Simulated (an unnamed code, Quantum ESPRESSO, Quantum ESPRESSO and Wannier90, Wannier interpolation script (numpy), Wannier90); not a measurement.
# Ir: intrinsic spin Hall effect

How well does Ir turn a charge current into a spin current?

Calculated with Quantum ESPRESSO and Wannier90; PBE, plane waves, spinors with spin–orbit coupling; Wannier interpolation.

Most raw output is cut from this account.

The database entry behind the starting cell differs from later determinations by our own check (0.1 to 0.3 % short, probably kX units), so it need not match the best structure at ambient conditions.

### 1. Starting point

It takes space group Fm-3m (No. 225, cubic). The conventional cell has a = 3.831 Å, b = 3.831 Å, c = 3.831 Å, α = 90.00°, β = 90.00°, γ = 90.00°. Ir has 12 Ir at 2.71 Å nearest.

The cell is taken from the Crystallography Open Database. 

### 2. The state with spin–orbit coupling

A spin Hall current needs spin–orbit coupling here, so the states are spinors from the start. The run fixes the density and the energy scale for the windows of the Wannier step.

File scf.in:

```
&control
  calculation = 'scf', prefix = 'w', outdir = './tmp', pseudo_dir = './pseudo'
/
&system
  ibrav = 0, nat = 1, ntyp = 1
  ecutwfc = 58
  occupations = 'smearing', smearing = 'mp', degauss = 0.009996
  nbnd = 29
  noncolin = .true., lspinorb = .true.
/
&electrons
  conv_thr = 1e-09, mixing_beta = 0.4, mixing_mode = 'local-TF', electron_maxstep = 100
/
CELL_PARAMETERS angstrom
 0.00000000 1.91560000 1.91560000
 1.91560000 0.00000000 1.91560000
 1.91560000 1.91560000 0.00000000
ATOMIC_SPECIES
 Ir 1.0 Ir.upf
ATOMIC_POSITIONS crystal
 Ir 0.00000000 0.00000000 0.00000000
K_POINTS automatic
 9 9 9 0 0 0
```

Run with:

```bash
> OMP_NUM_THREADS=1 mpirun -n 2 pw.x -nk 2 -in scf.in > scf.out
```

The job ended after 18 s (2 MPI ranks of Arm Neoverse N1, shared host).

Numbers from this step:

- Fermi energy: 26.16 eV

The run, held to time reversal, converged; its Fermi energy lies at 26.16 eV on this program's zero.

### 3. Reference path

A path that lies mostly off the mesh serves as the test of the interpolation.

File bands.in:

```
&control
  calculation = 'bands', prefix = 'w', outdir = './tmp', pseudo_dir = './pseudo', verbosity = 'low'
/
&system
  ibrav = 0, nat = 1, ntyp = 1
  ecutwfc = 58
  occupations = 'smearing', smearing = 'mp', degauss = 0.009996
  nbnd = 29
  noncolin = .true., lspinorb = .true.
/
&electrons
  conv_thr = 1e-09, mixing_beta = 0.4, mixing_mode = 'local-TF', electron_maxstep = 100, diago_full_acc = .true.
/
CELL_PARAMETERS angstrom
 0.00000000 1.91560000 1.91560000
 1.91560000 0.00000000 1.91560000
 1.91560000 1.91560000 0.00000000
ATOMIC_SPECIES
 Ir 1.0 Ir.upf
ATOMIC_POSITIONS crystal
 Ir 0.00000000 0.00000000 0.00000000
K_POINTS crystal_b
6
 0.00000000 0.00000000 0.00000000 10
 0.50000000 0.00000000 0.50000000 10
 0.62500000 0.25000000 0.62500000 10
 0.37500000 0.37500000 0.75000000 10
 0.00000000 0.00000000 0.00000000 10
 0.50000000 0.50000000 0.50000000 10
```

Run with:

```bash
> OMP_NUM_THREADS=1 mpirun -n 2 pw.x -nk 2 -in bands.in > bands.out
```

It took 23 s on 2 MPI ranks.

### 4. Non-self-consistent run

This interface needs every point of a uniform mesh, without symmetry, and many empty states for the outer window.

File nscf.in:

```
&control
  calculation = 'nscf', prefix = 'w', outdir = './tmp', pseudo_dir = './pseudo', verbosity = 'low'
/
&system
  ibrav = 0, nat = 1, ntyp = 1
  ecutwfc = 58
  occupations = 'smearing', smearing = 'mp', degauss = 0.009996
  nbnd = 46
  noncolin = .true., lspinorb = .true.
  nosym = .true., noinv = .true.
/
&electrons
  conv_thr = 1e-09, mixing_beta = 0.4, mixing_mode = 'local-TF', electron_maxstep = 100, diago_full_acc = .true.
/
CELL_PARAMETERS angstrom
 0.00000000 1.91560000 1.91560000
 1.91560000 0.00000000 1.91560000
 1.91560000 1.91560000 0.00000000
ATOMIC_SPECIES
 Ir 1.0 Ir.upf
ATOMIC_POSITIONS crystal
 Ir 0.00000000 0.00000000 0.00000000
K_POINTS crystal
216
 0.0000000000 0.0000000000 0.0000000000 0.00462963
 0.0000000000 0.0000000000 0.1666666667 0.00462963
 0.0000000000 0.0000000000 0.3333333333 0.00462963
 ... (the rest of the uniform mesh)
```

Run with:

```bash
> OMP_NUM_THREADS=1 mpirun -n 2 pw.x -nk 2 -in nscf.in > nscf.out
```

The job ended after 3 min (2 MPI ranks; 6 min of CPU time).

### 5. Overlaps, projections and spin matrices

Overlaps between neighbouring points give spreads and the position operator; the spin matrices serve the spin current.

File pw2wan.in:

```
&inputpp
  outdir = './tmp', prefix = 'w', seedname = 'w'
  write_mmn = .true., write_amn = .true., write_spn = .true., spn_formatted = .true.
/
```

Run with:

```bash
> OMP_NUM_THREADS=1 mpirun -n 2 pw2wannier90.x -in pw2wan.in > pw2wannier90.out
```

Elapsed: 37 s, on 2 MPI ranks; 75 s of CPU time.

### 6. Wannier90

The subspace is chosen for smoothness across the zone with the frozen states kept; with no localisation steps the functions are the projections of the trial orbitals on that subspace.

File w.win:

```
num_wann = 18
num_bands = 38
exclude_bands = 1-8
dis_win_max = 69.41
dis_froz_max = 29.16
dis_num_iter = 100
dis_conv_tol = 1e-7
dis_mix_ratio = 0.8
num_iter = 0
conv_tol = 1e-6
conv_window = 4
num_print_cycles = 50
guiding_centres = true
spinors = true
spn_formatted = true
write_u_matrices = true
begin projections
f=0.000000,0.000000,0.000000:s;p;d
end projections
begin unit_cell_cart
ang
 0.00000000 1.91560000 1.91560000
 1.91560000 0.00000000 1.91560000
 1.91560000 1.91560000 0.00000000
end unit_cell_cart
begin atoms_frac
Ir 0.00000000 0.00000000 0.00000000
end atoms_frac
mp_grid = 6 6 6
begin kpoints
 0.0000000000 0.0000000000 0.0000000000
 0.0000000000 0.0000000000 0.1666666667
 0.0000000000 0.0000000000 0.3333333333
 ... (the rest of the uniform mesh)
end kpoints
```

Run with:

```bash
> OMP_NUM_THREADS=1 mpirun -n 2 wannier90.x w > wannier90.out
```

Numbers from this step:

```yaml
gauge_invariant_spread: 14.66 Å²
diagonal_spread: 0.003193 Å²
off_diagonal_spread: 10.53 Å²
total_spread: 25.19 Å²
```

### 7. Check of the interpolation

Before any sum the model is held against the path.

File w.win:

```
(the same file with)
geninterp = true
```

Run with:

```bash
> OMP_NUM_THREADS=1 postw90.x w > geninterp.out
```

Wannier model against the run's bands. The electronic bands at the labelled points (eV, zero at the Fermi level; # counts the bands kept):

```
  point     #3     #4     #5     #6     #7     #8     #9    #10
      Γ  -4.29  -4.29  -3.46  -3.46  -1.07  -1.07  -1.07  -1.07
halfway  -3.41  -3.41  -1.88  -1.88  -1.69  -1.69  -0.11  -0.11
      X   0.73   0.73   1.17   1.17   1.39   1.39   2.07   2.07
halfway  -1.13  -1.13   0.26   0.26   1.40   1.40   4.59   4.59
      U  -3.05  -3.05  -0.91  -0.91   0.71   0.71   6.29   6.29
halfway  -4.69  -4.69  -1.73  -1.73   0.90   0.90   6.84   6.84
      K  -3.05  -3.05  -0.91  -0.91   0.71   0.71   6.29   6.29
halfway  -4.06  -4.06  -2.49  -2.49  -2.16  -2.16   0.95   0.95
      Γ  -4.29  -4.29  -3.46  -3.46  -1.07  -1.07  -1.07  -1.07
halfway  -4.04  -4.04  -3.01  -3.01  -1.21  -1.21  -0.66  -0.66
      L  -3.64  -3.64  -0.95  -0.95   0.65   0.65   1.25   1.25
```

The same for DFT:

```
point     #3     #4     #5     #6     #7     #8     #9    #10
    Γ  -4.29  -4.29  -3.46  -3.46  -1.07  -1.07  -1.07  -1.07
    X   0.73   0.73   1.17   1.17   1.39   1.39   2.07   2.07
    U  -3.06  -3.06  -0.91  -0.91   0.71   0.71   6.19   6.19
    K  -3.06  -3.06  -0.91  -0.91   0.71   0.71   6.19   6.19
    Γ  -4.29  -4.29  -3.46  -3.46  -1.07  -1.07  -1.07  -1.07
    L  -3.64  -3.64  -0.95  -0.95   0.65   0.65   1.25   1.25
```

Numbers from this step:

```yaml
miss_along_the_path_near_the_fermi_energy_r_m_s: 0.013 eV
miss_along_the_path_near_the_fermi_energy_largest: 0.0951 eV
```

### 8. Interpolation on dense meshes

The spin Berry curvature peaks sharply where spin–orbit coupling splits states near the Fermi energy, so the sum is repeated on finer meshes, and a temperature smooths the occupation step.

A script takes Wannier90's subspace and gauge as they are, with no iterations of its own, and reads the exact spin matrices. Pairs of states closer than 0.02 eV are damped in the spin and orbital sums (the key broadening serves the optics alone). Meshes are rounded to multiples of the Wannier mesh, and the results are averaged over the point group, which imposes its zeros and equalities. The key l_leaves_out drops the listed p shells from the orbital operator. 

File berry.in:

```
seed = w
model = wannier90
reduce_mesh = true
fermi_energy = 26.16002
temperature = 100
threads = 2
electrons = 9
meshes = 42 42 42  96 96 96  144 144 144
outer_window = 14.75 69.41
frozen_window = 14.75 29.16
l_leaves_out = 2  # p shells of the metals
broadening = 0.05
```

Run with:

```bash
> python berry.py berry.in
```

Run time: 1.7 min. Hardware: 2 threads; peak memory 0.26 GiB; 3.3 min of CPU time.

Counting electrons on the dense mesh moves the Fermi energy by +25 meV from the typed one; the mesh and smearing of the self-consistent run and the miss of the model all enter. All sums of the script use the moved value.

The model follows the run's bands within 1.5 eV of the Fermi energy to 13 meV r.m.s. and 95 meV at worst, inside the 50 and 400 meV that were set as limits.

On the meshes from coarse to fine the spin Hall component z:xy at 100 K reads 281, 280 and 288 (hbar/e) S/cm. The last step changes it by about 3 %, so at the Fermi energy the sum has settled for this model.

T = 100 K, mesh [144, 144, 144]. The spin Hall conductivity, z:xy = x:yz = y:zx by shift of the Fermi energy, zero at the neutral filling:

```
shift of the Fermi energy (eV)  spin Hall conductivity, z:xy = x:yz = y:zx ((hbar/e) S/cm)
                         -1.50                                                        -512
                         -1.40                                                        -590
                         -1.35                                                        -619
                         -1.25                                                        -678
                         -1.20                                                        -712
                         -1.10                                                        -634
                         -1.00                                                        -462
                         -0.95                                                        -423
                         -0.85                                                        -357
                         -0.75                                                        -299
                         -0.70                                                        -270
                         -0.60                                                        -211
                         -0.55                                                        -181
                         -0.45                                                        -115
                         -0.35                                                       -43.2
                         -0.30                                                        -5.6
                         -0.20                                                        78.9
                         -0.10                                                         176
                         -0.05                                                         227
                          0.00                                                         288
                          0.05                                                         343
                          0.10                                                         414
                          0.20                                                         549
                          0.30                                                         687
                          0.35                                                         760
                          0.45                                                         905
                          0.55                                                        1055
                          0.60                                                        1138
                          0.70                                                        1392
                          0.75                                                        1564
                          0.85                                                        1882
                          0.95                                                        1988
                          1.00                                                        1987
                          1.10                                                        1949
                          1.20                                                        1859
                          1.25                                                        1798
                          1.35                                                        1666
                          1.40                                                        1595
                          1.50                                                        1480
```

### 9. Spin Hall conductivity by postw90

postw90 gives one component by its own formula, as a check of size and sign.

File w.win:

```
(the same file with)
berry = true
berry_task = shc
shc_method = qiao
berry_kmesh = 24 24 24
shc_alpha = 1
shc_beta = 2
shc_gamma = 3
kubo_adpt_smr = false
kubo_smr_fixed_en_width = 0.02
fermi_energy_min = 25.1600
fermi_energy_max = 27.1600
fermi_energy_step = 0.1
```

Run with:

```bash
> OMP_NUM_THREADS=1 mpirun -n 2 postw90.x w > shc.out
```

T = 0 K, mesh [24, 24, 24]. Spin Hall conductivity, z:xy against shift of the Fermi energy, zero at the Fermi energy typed for the model:

```
shift of the Fermi energy (eV)  spin Hall conductivity, z:xy ((hbar/e) S/cm)
                        -1.000                                          -390
                        -0.900                                          -306
                        -0.800                                          -334
                        -0.700                                          -327
                        -0.600                                          -408
                        -0.500                                          -341
                        -0.400                                           4.7
                        -0.300                                          50.4
                        -0.200                                          85.9
                        -0.100                                           128
                         0.000                                           212
                         0.100                                           394
                         0.200                                           594
                         0.300                                           764
                         0.400                                           729
                         0.500                                           902
                         0.600                                          1044
                         0.700                                          1233
                         0.800                                          1879
                         0.900                                          1811
                         1.000                                          1844
```

The scan is centred on the Fermi energy typed for the model. At zero temperature and on this coarse mesh it is a rough check: at zero shift it gives 212, and the dense sum at 100 K gave 288 for this component, at a Fermi energy moved by +25 meV.

### 10. By hand

The volume an atom is 14.06 Å³, and its cube root, d = 2.41 Å, serves as a length scale. One conductance quantum over that length gives (e²/h)/d = 3.874×10⁻⁵ S / 2.41×10⁻⁸ cm = 1607 S/cm. The computed 288 (ħ/e) × S/cm is 0.18 of that. For a sample with a resistivity of 50 μΩ cm (σ = 2×10⁴ S/cm, a value assumed for the example) the spin Hall angle, θ = (2e/ħ) σ_s/σ, would be 2 × 288/20000 = 2.9 %; authors who leave out the factor 2 quote half of that.

### 11. Summary of results

```yaml
spin_hall_conductivity_z_xy_spin_current_field_at_100_k: 288 (hbar/e) S/cm
wannier_functions: 18, miss along the path 13 meV r.m.s. near the Fermi energy
```

What this shows: The spin Hall conductivity z:xy is 288 (hbar/e) S/cm. Within ±1.0 eV this spin Hall component is largest in size, about 1988, with the Fermi energy shifted by 0.95 eV, and it changes sign in that range; away from zero shift the mesh wasn't checked. Along the transition series the intrinsic spin Hall conductivity tends to be negative up to about seven s and d electrons an atom and positive beyond, following the sign of L·S. This crystal has 9, and its sign follows the trend. Only the intrinsic part is computed; wherever there are carriers, scattering adds side-jump and skew parts of either sign.

[Logs and program files are shortened in this print: banners, set-up blocks, solver, clock and traceback lines can be left out without a mark of their own.]

[Logs are printed without paths, hosts, clocks, repeated set-up lines and the standing remarks that a program may print on its own settings, such as how far it seeks lower states.]

[Hosts, paths, dates, database ids (printed as entryN), source tags and the programs' standing remarks are cut or masked in the printed files.]

[Where a cell is said to come from a database of computed structures, the database is the Materials Project.]

[Lattice constants of own cells that a recipe calls measured were typed without a cited source.]

[This study's Quantum ESPRESSO runs used version 7.5.]
